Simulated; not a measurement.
## PbSe (Clausthalite, Fm-3m): modes against biaxial strain in the (111) plane

Aim: how do the optical modes of PbSe (Clausthalite, Fm-3m) shift and split under this strain?

Method: DFT PBE, scalar-relativistic, plane waves, PAW; PAW set soft_1.

## (1) Starting point

The structure is cubic, space group Fm-3m (No. 225). The conventional cell has a = 6.121 Å, b = 6.121 Å, c = 6.121 Å, α = 90.00°, β = 90.00°, γ = 90.00°. Nearest to Se lie 6 Pb at 3.06 Å. Nearest to Pb lie 6 Se at 3.06 Å. Farther neighbours and most contacts between anions are not listed.

As a file:

```cif
data_structure
_symmetry_space_group_name_H-M 'Fm-3m'
_symmetry_Int_Tables_number 225
_cell_length_a 6.1213
_cell_length_b 6.1213
_cell_length_c 6.1213
_cell_angle_alpha 90.000
_cell_angle_beta 90.000
_cell_angle_gamma 90.000
_cell_volume 229.37
loop_
_atom_site_label
_atom_site_type_symbol
_atom_site_symmetry_multiplicity
_atom_site_Wyckoff_symbol
_atom_site_fract_x
_atom_site_fract_y
_atom_site_fract_z
_atom_site_occupancy
Se1 Se 4 b 0.50000 0.00000 0.00000 1
Pb1 Pb 4 a 0.00000 0.00000 0.00000 1
```

## (2) Relaxation

The cell and atoms are relaxed, since residual forces and stress would shift the frequencies.

Contents of input.yaml:

```yaml
crystal:
  lattice:
    - [0.0, 3.06065, 3.06065]
    - [3.06065, 0.0, 3.06065]
    - [3.06065, 3.06065, 0.0]
  atoms:
    - { symbol: Se, position: [0.5, 0.5, 0.5] }
    - { symbol: Pb, position: [0.0, 0.0, 0.0] }
kpoints:
  mp_grid: { grid: [10, 10, 10] }
hamiltonian:
  xc: pbe
  pseudopotentials: { kind: paw, paw: { folder: soft_1 } }
scf:
  occupations: { method: gaussian, width: 0.01 }
output:
  forces: true
  stress: true
  eigenvalues: true
relax:
  adjacent_minimum: "off"
  f_tol: 0.005
  max_steps: 80
  cell: { stress_tol: 0.05 }
```

Launch:

```bash
$ dft run input.yaml --threads 4 --pin off --max-ram 10240MiB --backend cpu --events-out ev --progress --plain --runs-dir out
```

Numbers of over 12 decimals in the logs are rounded to 6 here.

What it wrote:

```text
Engine: dft, aarch64-unknown-linux-gnu
Pseudopotentials: kind: paw
Pseudopotential: Se, paw, valence charge 16, recommended cutoff 420 eV (normal), soft_1/Se.paw
Pseudopotential: Pb, paw, valence charge 14, recommended cutoff 420 eV (normal), soft_1/Pb.paw
Functional definition: PBE
  parameter kappa = 0.804
  parameter beta = 0.066725
  exchange = pbe_x(kappa = kappa, mu = beta*pi^2/3)
  correlation = pbe_c(beta = beta)
Crystal: 2 atoms, lattice volume = 57.342 Å³
Basis set: ecut = 420 eV, 1139 PW (Γ), exchange–correlation on 60×60×60 points (8 copies of the dense FFT grid, shifted against one another)
Bands: 19, of which v1, the nominal top of the filled ones, is band 15 counted from 1 (14 counted from 0)
Symmetry: 48 space group operations
Space group: Fm-3m (ITA 225), of the structure as read, at distance tolerance 3.9e-5 Å
k-points: 47 of 1000
Non-local potential: Se, projectors of the file, l = 0: 2, l = 1: 2, l = 2: 3, l = 3: 1
Non-local potential: Pb, projectors of the file, l = 0: 2, l = 1: 2, l = 2: 2, l = 3: 1
PAW form: soft (Blöchl's): semilocal exchange-correlation on the pseudo side does not see the compensation charge
PAW one-centre angular grid: Se, 590 points (default); XC on 64 Gauss nodes
PAW one-centre angular grid: Pb, 590 points (default); XC on 64 Gauss nodes
Initial density: superposition of atomic densities (chi_scale 0.1, normalization cell, long waves kept (reshape's long-wave potential 0.00 eV rms))
Initial wavefunctions: pseudopotential atomic-orbital guess
Functional: x = pbe(κ = 0.804, μ = 0.219515), c = pbe(β = 0.066725)
SCF iter   1: F=—  HF=-17379.120430 eV  |F-HF|=—  |Δ(HF+E_count)|=         —  Δρ=2.12e-2  dr2=4.06e-1  ethr=3.10e-3  ⟨swp⟩=7.2  Hψ=4697  notcnv=0
preconditioner: auto → none  [insulator: Δε(μ)=0.450 eV  Ē_g=15.248 eV  σ=0.010 eV  W_gap=1.00  n_scr=14 (ndim 8)  ℏωp=21.9 eV  f_vac=0.000  D(μ)=0.00/eV (n_scr^D=0)  ε∞_Penn≈3.1]
SCF iter   2: F=—  HF=-17379.050653 eV  |F-HF|=—  |Δ(HF+E_count)|=   6.98e-2  Δρ=1.07e-2  dr2=1.01e-1  ethr=1.35e-3  ⟨swp⟩=2.0  Hψ=1452  notcnv=0
SCF iter   3: F=—  HF=-17379.032021 eV  |F-HF|=—  |Δ(HF+E_count)|=   1.86e-2  Δρ=1.44e-3  dr2=1.03e-3  ethr=3.38e-4  ⟨swp⟩=2.6  Hψ=1314  notcnv=0
SCF iter   4: F=—  HF=-17379.031314 eV  |F-HF|=—  |Δ(HF+E_count)|=   7.07e-4  Δρ=3.86e-4  dr2=2.64e-5  ethr=3.43e-6  ⟨swp⟩=2.2  Hψ=2127  notcnv=0
SCF iter   5: F=—  HF=-17379.031382 eV  |F-HF|=—  |Δ(HF+E_count)|=   6.79e-5  Δρ=1.04e-4  dr2=3.29e-6  ethr=8.80e-8  ⟨swp⟩=2.0  Hψ=1783  notcnv=0
SCF iter   6: F=—  HF=-17379.031385 eV  |F-HF|=—  |Δ(HF+E_count)|=   2.76e-6  Δρ=2.71e-5  dr2=1.47e-7  ethr=1.10e-8  ⟨swp⟩=2.0  Hψ=1598  notcnv=0
SCF iter   7: F=-17379.031386 eV  HF=-17379.031386 eV  |F-HF|=5.56e-9  |Δ(HF+E_count)|=   6.71e-7  Δρ=4.09e-6  dr2=5.71e-9  ethr=3.33e-10  ⟨swp⟩=5.8  Hψ=3847  notcnv=0
SCF 1 converged in 7 iterations: F = -17379.031386 eV  dr2 = 5.71e-9
  greatest PAW one-centre occupation: 1.000 electrons in one spin orbital (limit 2), on the Se atom at site 0 (counted from 0), in its partial waves of l = 2
relax step   1: F+E_penalty+E_count = -17379.03138568 eV  Δ(F+E_penalty+E_count) = +0.000e0 eV  max|allowed force component| = 3.090e-30 eV/Å  Δτ_max = 0.0000 Å  P = +2.434 GPa  Ω = 57.342 Å³  (7 SCF iters, dr2 threshold 1.00e-7 eV, accepted)
Crystal: 2 atoms, lattice volume = 61.386 Å³
Basis set: ecut = 420 eV, 1243 PW (Γ), exchange–correlation on 60×60×60 points (8 copies of the dense FFT grid, shifted against one another)
Initial density: handed on by an earlier stage of this run
Initial wavefunctions: those handed on with the density
iter 1 solved again at ethr=8.52e-6 eV; its pass at ethr=3.10e-3 eV (dr2=2.56e-3 eV) is discarded
SCF iter   1: F=—  HF=-17379.047254 eV  |F-HF|=—  |Δ(HF+E_count)|=         —  Δρ=1.42e-3  dr2=2.32e-3  ethr=8.52e-6  ⟨swp⟩=2.9  Hψ=6544  notcnv=0
preconditioner: auto → none  [insulator: Δε(μ)=0.515 eV  Ē_g=15.088 eV  σ=0.010 eV  W_gap=1.00  n_scr=14 (ndim 8)  ℏωp=21.2 eV  f_vac=0.037  D(μ)=0.00/eV (n_scr^D=0)  ε∞_Penn≈3.0]
SCF iter   2: F=—  HF=-17379.047046 eV  |F-HF|=—  |Δ(HF+E_count)|=   2.09e-4  Δρ=7.84e-4  dr2=5.42e-4  ethr=7.73e-6  ⟨swp⟩=3.0  Hψ=1457  notcnv=0
SCF iter   3: F=—  HF=-17379.047063 eV  |F-HF|=—  |Δ(HF+E_count)|=   1.69e-5  Δρ=3.46e-4  dr2=9.95e-5  ethr=1.81e-6  ⟨swp⟩=2.4  Hψ=1701  notcnv=0
SCF iter   4: F=—  HF=-17379.047095 eV  |F-HF|=—  |Δ(HF+E_count)|=   3.27e-5  Δρ=5.96e-5  dr2=1.74e-6  ethr=3.32e-7  ⟨swp⟩=2.3  Hψ=1484  notcnv=0
SCF iter   5: F=-17379.047097 eV  HF=-17379.047097 eV  |F-HF|=1.62e-7  |Δ(HF+E_count)|=   1.49e-6  Δρ=2.36e-5  dr2=1.70e-7  ethr=6.67e-10  ⟨swp⟩=6.7  Hψ=4627  notcnv=0
SCF 2 converged in 5 iterations: F = -17379.047097 eV  dr2 = 1.70e-7
relax step   2: F+E_penalty+E_count = -17379.04709697 eV  Δ(F+E_penalty+E_count) = -1.571e-2 eV  max|allowed force component| = 1.709e-30 eV/Å  Δτ_max = 0.0000 Å  P = -0.943 GPa  Ω = 61.386 Å³  energy of the carried Pulay correction = -5.029e-4 eV  (5 SCF iters, dr2 threshold 2.00e-7 eV, accepted)
Crystal: 2 atoms, lattice volume = 60.200 Å³
iter 1 solved again at ethr=9.20e-7 eV; its pass at ethr=3.10e-3 eV (dr2=2.76e-4 eV) is discarded
SCF iter   1: F=—  HF=-17379.051094 eV  |F-HF|=—  |Δ(HF+E_count)|=         —  Δρ=3.96e-4  dr2=1.75e-4  ethr=9.20e-7  ⟨swp⟩=3.0  Hψ=6430  notcnv=0
preconditioner: auto → none  [insulator: Δε(μ)=0.441 eV  Ē_g=15.165 eV  σ=0.010 eV  W_gap=1.00  n_scr=14 (ndim 8)  ℏωp=21.4 eV  f_vac=0.026  D(μ)=0.00/eV (n_scr^D=0)  ε∞_Penn≈3.0]
SCF iter   2: F=—  HF=-17379.051069 eV  |F-HF|=—  |Δ(HF+E_count)|=   2.43e-5  Δρ=2.20e-4  dr2=3.80e-5  ethr=5.82e-7  ⟨swp⟩=2.0  Hψ=1251  notcnv=0
SCF iter   3: F=—  HF=-17379.051069 eV  |F-HF|=—  |Δ(HF+E_count)|=   2.15e-7  Δρ=9.15e-5  dr2=6.63e-6  ethr=1.27e-7  ⟨swp⟩=2.2  Hψ=1205  notcnv=0
SCF iter   4: F=-17379.051070 eV  HF=-17379.051070 eV  |F-HF|=4.62e-8  |Δ(HF+E_count)|=   1.01e-6  Δρ=1.43e-5  dr2=1.41e-7  ethr=6.67e-10  ⟨swp⟩=4.8  Hψ=4863  notcnv=0
SCF 3 converged in 4 iterations: F = -17379.051070 eV  dr2 = 1.41e-7
relax step   3: F+E_penalty+E_count = -17379.05107022 eV  Δ(F+E_penalty+E_count) = -3.973e-3 eV  max|allowed force component| = 1.118e-30 eV/Å  Δτ_max = 0.0000 Å  P = -0.077 GPa  Ω = 60.200 Å³  energy of the carried Pulay correction = -3.613e-4 eV  (4 SCF iters, dr2 threshold 2.00e-7 eV, accepted)
[...]
relax step   4: F+E_penalty+E_count = -17379.05110742 eV  Δ(F+E_penalty+E_count) = -3.720e-5 eV  max|allowed force component| = 1.210e-29 eV/Å  Δτ_max = 0.0000 Å  P = +0.002 GPa  Ω = 60.097 Å³  energy of the carried Pulay correction = -3.488e-4 eV  (4 SCF iters, dr2 threshold 1.49e-8 eV, accepted)
Initial wavefunctions: pseudopotential atomic-orbital guess (no wavefunctions were taken with the density)
iter 1 solved again at ethr=5.80e-8 eV; its pass at ethr=3.10e-3 eV (dr2=1.74e-5 eV) is discarded
SCF iter   1: F=—  HF=-17379.044201 eV  |F-HF|=—  |Δ(HF+E_count)|=         —  Δρ=7.42e-4  dr2=1.23e-5  ethr=5.80e-8  ⟨swp⟩=3.2  Hψ=7324  notcnv=0
preconditioner: auto → none  [insulator: Δε(μ)=0.444 eV  Ē_g=15.170 eV  σ=0.010 eV  W_gap=1.00  n_scr=14 (ndim 8)  ℏωp=21.4 eV  f_vac=0.026  D(μ)=0.00/eV (n_scr^D=0)  ε∞_Penn≈3.0]
SCF iter   2: F=—  HF=-17379.049699 eV  |F-HF|=—  |Δ(HF+E_count)|=   5.50e-3  Δρ=3.73e-4  dr2=5.14e-6  ethr=4.09e-8  ⟨swp⟩=2.0  Hψ=1312  notcnv=0
SCF iter   3: F=—  HF=-17379.050880 eV  |F-HF|=—  |Δ(HF+E_count)|=   1.18e-3  Δρ=2.12e-4  dr2=7.35e-7  ethr=1.71e-8  ⟨swp⟩=2.0  Hψ=1128  notcnv=0
SCF iter   4: F=—  HF=-17379.051424 eV  |F-HF|=—  |Δ(HF+E_count)|=   5.43e-4  Δρ=4.98e-5  dr2=5.88e-8  ethr=2.45e-9  ⟨swp⟩=2.0  Hψ=1590  notcnv=0
SCF iter   5: F=—  HF=-17379.051454 eV  |F-HF|=—  |Δ(HF+E_count)|=   3.05e-5  Δρ=6.60e-6  dr2=3.15e-9  ethr=1.96e-10  ⟨swp⟩=2.0  Hψ=1598  notcnv=0
SCF iter   6: F=—  HF=-17379.051455 eV  |F-HF|=—  |Δ(HF+E_count)|=   5.00e-7  Δρ=6.53e-7  dr2=1.02e-10  ethr=1.05e-11  ⟨swp⟩=2.0  Hψ=1087  notcnv=0
SCF iter   7: F=-17379.051455 eV  HF=-17379.051455 eV  |F-HF|=0.00e0  |Δ(HF+E_count)|=   3.10e-9  Δρ=7.77e-8  dr2=7.34e-12  ethr=1.00e-12  ⟨swp⟩=6.2  Hψ=4047  notcnv=0
SCF 5 converged in 7 iterations: F = -17379.051455 eV  dr2 = 7.34e-12
relax step   5: F+E_penalty+E_count = -17379.05145482 eV  Δ(F+E_penalty+E_count) = -3.474e-4 eV  max|allowed force component| = 1.972e-30 eV/Å  Δτ_max = 0.0000 Å  P = +0.001 GPa  Ω = 60.097 Å³  stress off target by 1.08e-3 GPa  SCF on the basis re-selected at this cell (its energy is not comparable with the rows above)  (7 SCF iters)
basis re-selected at this cell: Δ(F+E_penalty+E_count) = -3.474e-4 eV, ΔP = -0.001 GPa vs the last step (what re-selecting the basis moved, of the pressure what is left beyond the Pulay correction that the steps carried, after the strain that the cell walked since its last selection, with what the two solves' SCF thresholds leave and, on support functions, any second-order correction that the steps lacked; it is no m [...]
SCF converged after 7 iterations
Free energy (F): -17379.051455 eV
Harris-Foulkes:  -17379.051455 eV  (|F-HF|=0.00e0)
Internal energy: -17379.051455 eV  (E = F + TS)
E sigma→0 (E₀):  -17379.051455 eV
Fermi energy:    8.398257 eV
--- Per-component energies (eV) ---
  E_band       = -444.837668
  E_kinetic    = 401.652318
  E_local      = -3793.808980  (includes V_loc(G=0)·N_el)
  E_nonlocal   = -49.219472
  E_hartree    = 1839.663660
  E_xc         = -291.493776
  E_vxc        = -228.828523  (∫ρ·V_xc dr)
  E_paw        = -12520.877986  (= ΣΔE_a)
  E_vpaw       = -453.960052  (= ΣTr[D̂ρ^β])
  E_aug_tail   = -0.000369  (compensation charges beyond the density's cutoff)
  E_ewald      = -2964.966850
  E_smearing   = -0.000000  (= −TS)
  E_closure    = 0.000000  (closes the sum)
  Σ components = -17379.051455   (vs F -17379.051455, Δ=0.00e0)
--- Forces (eV/Å), atoms counted from 1 ---
  atom   1  Se    -0.00000000     0.00000000    -0.00000000
  atom   2  Pb    -0.00000000     0.00000000    -0.00000000
  max |Σ_I F_I| component: 2.89e-29 eV/Å
--- Stress (GPa, compression-positive) ---
        0.001085      -0.000000      -0.000000
       -0.000000       0.001085      -0.000000
       -0.000000      -0.000000       0.001085
  P = ⅓ Tr σ = 0.0011 GPa (0.011 kbar)
--- Band table (eV; the first three rows and the last of 47) ---
  k-point 0: bands = [... 11 lower, 1.8349, 6.5435, 6.5435, 6.5435, 12.8218, 12.8218, 12.8218, 14.8357]
  k-point 1: bands = [... 11 lower, 1.6164, 6.5677, 6.5677, 6.6934, 12.1117, 12.3991, 12.3991, 14.6866]
  k-point 2: bands = [... 11 lower, 1.0734, 6.6397, 6.6397, 7.0451, 10.9378, 11.5711, 11.5711, 14.6621]
  k-point 46: bands = [... 11 lower, 0.4044, 4.0911, 4.5864, 7.1670, 10.5627, 12.8439, 13.4075, 15.0875]
--- Relaxed structure (4 steps of the walk, 4 accepted, 1 SCFs on fresh bases) ---
  F+E_penalty+E_count = -17379.05145482 eV   max|allowed force component| = 1.972e-30 eV/Å   (the final SCF, on the basis selected at the relaxed cell)
  cell:  # Å, volume = 60.0966 Å³
    - [0, 3.108899, 3.108899]
    - [3.108899, 0, 3.108899]
    - [3.108899, 3.108899, 0]
  atoms:
    - { symbol: Se, position: [0.500000, 0.500000, 0.500000] }
    - { symbol: Pb, position: [0, 0, 0] }
```

It took 3.5 s on 4 threads of Arm Neoverse V2, shared host; peak memory 0.39 GiB.

Step by step:

```
step  energy less that of the first step (eV)  largest force component (eV/Å)  pressure (GPa)  volume (Å³)
   1                                   0.0000                          0.0000            2.43        57.34
   2                                  -0.0157                          0.0000           -0.94        61.39
   3                                  -0.0197                          0.0000           -0.08        60.20
   4                                  -0.0197                          0.0000            0.00        60.10
  5*                                  -0.0201                          0.0000            0.00        60.10
```

Relaxation steps marked * repeat the geometry before them on a plane-wave basis chosen anew for their cell, so energy and pressure can jump there.

Forces are held to the 48 operations that the run works with; a distortion that breaks them can't arise in this run.

```
conventional cell, symmetrised  before  after  change
                         a (Å)   6.121  6.218  +1.6 %
                         b (Å)   6.121  6.218  +1.6 %
                         c (Å)   6.121  6.218  +1.6 %
              volume (Å³/atom)   28.67  30.05  +4.8 %
```

Final coordinates:

```cif
data_structure
_symmetry_space_group_name_H-M 'P 1'
_symmetry_Int_Tables_number 1
_cell_length_a 4.3966
_cell_length_b 4.3966
_cell_length_c 4.3966
_cell_angle_alpha 60.000
_cell_angle_beta 60.000
_cell_angle_gamma 60.000
_cell_volume 60.10
loop_
_atom_site_label
_atom_site_type_symbol
_atom_site_fract_x
_atom_site_fract_y
_atom_site_fract_z
_atom_site_occupancy
Se1 Se 0.50000 0.50000 0.50000 1
Pb2 Pb 0.00000 0.00000 0.00000 1
```

Numbers from this step:

| Property | Result |
| --- | --- |
| pressure | 0.001085 GPa |
| gap on the k-mesh | 0.4403 eV |
| volume per atom | 30.05 Å³ |

In this step the volume went from 28.67 to 30.05 Å³/atom.

## (3) Tight relaxation

A first tight relaxation and response on 12×12×12 k points, not shown, drew a warning on the mesh, so the tight relaxation is repeated on 16×16×16 points.

input.yaml, the sections that differ from step 2:

```yaml
crystal:
  lattice:
    - [0.0, 3.1088987797, 3.1088987797]
    - [3.1088987797, 0.0, 3.1088987797]
    - [3.1088987797, 3.1088987797, 0.0]
  atoms:
    - { symbol: Se, position: [0.5, 0.5, 0.5] }
    - { symbol: Pb, position: [0.0, 0.0, 0.0] }
kpoints:
  mp_grid: { grid: [16, 16, 16] }
scf:
  occupations: { method: fixed }
relax:
  adjacent_minimum: "off"
  f_tol: 0.001
  max_steps: 60
  cell: { stress_tol: 0.01 }
# hamiltonian, output: as in step 2
```

What it wrote:

```text
[...]
Crystal: 2 atoms, lattice volume = 60.097 Å³
Basis set: ecut = 420 eV, 1211 PW (Γ), exchange–correlation on 60×60×60 points (8 copies of the dense FFT grid, shifted against one another)
Bands: 19, of which v1, the nominal top of the filled ones, is band 15 counted from 1 (14 counted from 0)
Symmetry: 48 space group operations
[...]
k-points: 145 of 4096
[...]
k-point 144: bands = [... 11 lower, 0.3597, 4.3288, 4.3288, 7.5077, 10.1402, 13.1277, 13.1277, 15.8628]
--- Relaxed structure (1 steps of the walk, 1 accepted, 1 SCFs on fresh bases) ---
[...]
cell:  # Å, volume = 60.0966 Å³
    - [0.0, 3.1088987797, 3.1088987797]
    - [3.1088987797, 0.0, 3.1088987797]
    - [3.1088987797, 3.1088987797, 0.0]
  atoms:
    - { symbol: Se, position: [0.500000, 0.500000, 0.500000] }
    - { symbol: Pb, position: [0.0, 0.0, 0.0] }
[key lines of the parts left out:]
SCF converged after 6 iterations
Free energy (F): -17379.051282 eV
Fermi energy:    8.178269 eV
P = ⅓ Tr σ = 0.0040 GPa (0.040 kbar)
```

Wall time 4.2 s (4 threads); peak memory 0.46 GiB; 16 s of CPU time.

Little changed from the start: no atom moved by 0.005 Å and no cell edge by 0.1 %.

This step gave:

* pressure: 0.004049 GPa
* gap on the k-mesh: 0.4402 eV

The forces vanish by symmetry and the pressure is 0.004 GPa, within the tolerances set. The cell now holds 30.05 Å³/atom.

[end of part 1 of 3]

[Logs are printed without paths, hosts, clocks, repeated set-up lines and the standing remarks that a program may print on its own settings, such as how far it seeks lower states.]

[Hosts, paths, dates, database ids (printed as entryN), source tags and the programs' standing remarks are cut or masked in the printed files.]
